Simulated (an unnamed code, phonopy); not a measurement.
## SnO2 (Cassiterite): pressure against volume, fitted and tested on a withheld row

System: SnO2 (Cassiterite), 2 Sn and 4 O in the cell, space group P4_2/mnm. From the study “SnO2 (Cassiterite, P4_2/mnm): a volume series of phonon spectra”.

Method: DFT LDA, scalar-relativistic, plane waves, PAW; PAW set soft_1 (unnamed code). Settings shared by all rows: cutoff 420 eV.

The table, with one value held back:

| volume (Å³/atom) | pressure (GPa) |
| --- | --- |
| 11.486 | 6.70 |
| 11.663 | 3.20 |
| 11.841 | 0.00 |
| 12.019 | -2.92 |
| 12.196 | ? |
| 12.433 | -8.70 |

Q: Fit the rows given and predict the pressure at volume = 12.196 Å³/atom.

**Law.** The bulk modulus is B = −dP/d ln V, and it changes with volume, so the pressure is fitted as a parabola in u = ln(V/12.019). In symbols, P = c0 + c1 u + c2 u², with pressure in GPa.

**Fit.** Least squares on 5 rows gives c0 = -2.926, c1 = -188.254 and c2 = 525.743.

| volume (Å³/atom) | u | computed | fit | computed − fit |
| --- | --- | --- | --- | --- |
| 11.486 | -0.04536 | 6.70 | 6.695 | 0.005 |
| 11.663 | -0.030067 | 3.20 | 3.210 | -0.010 |
| 11.841 | -0.014921 | 0.00 | 0.000 | 0.000 |
| 12.019 | 0 | -2.92 | -2.926 | 0.006 |
| 12.433 | 0.033865 | -8.70 | -8.698 | -0.002 |

At V = 12.019, where u = 0, the slope gives B = −dP/d ln V = 188 GPa. The fit crosses zero pressure at u = -0.0149, V = 11.84 Å³/atom.

**Prediction.** At volume = 12.196 Å³/atom, u = 0.014619, so the law predicts -5.566 GPa. The computed value is -5.56 GPa, within one unit of its last digit of the prediction. The row lies between fitted rows, so this is an interpolation. The miss is of the size of the rounding of the printed values.

Wall times in the study that this comes from, which may hold more runs than are used here (unnamed code, LDA, SnO2, 6 atoms, cutoff 420 eV), all on 1 × NVIDIA GB200 with 18 threads of Arm Neoverse V2, shared host:

| run | k-mesh | q-mesh | runs | wall time |
| --- | --- | --- | --- | --- |
| SCF | 4×4×6 | – | 1 | 1.5 s |
| cell relaxation | 6×6×8 | – | 7 | 2.1 to 5.1 s each |
| DFPT phonons | 6×6×8 | 2×2×4 | 6 | 11 to 13 s each |

[Hosts, paths, dates, database ids (printed as entryN), source tags and the programs' standing remarks are cut or masked in the printed files.]

[A step with changed settings may run another functional than the one named; its input shows which.]
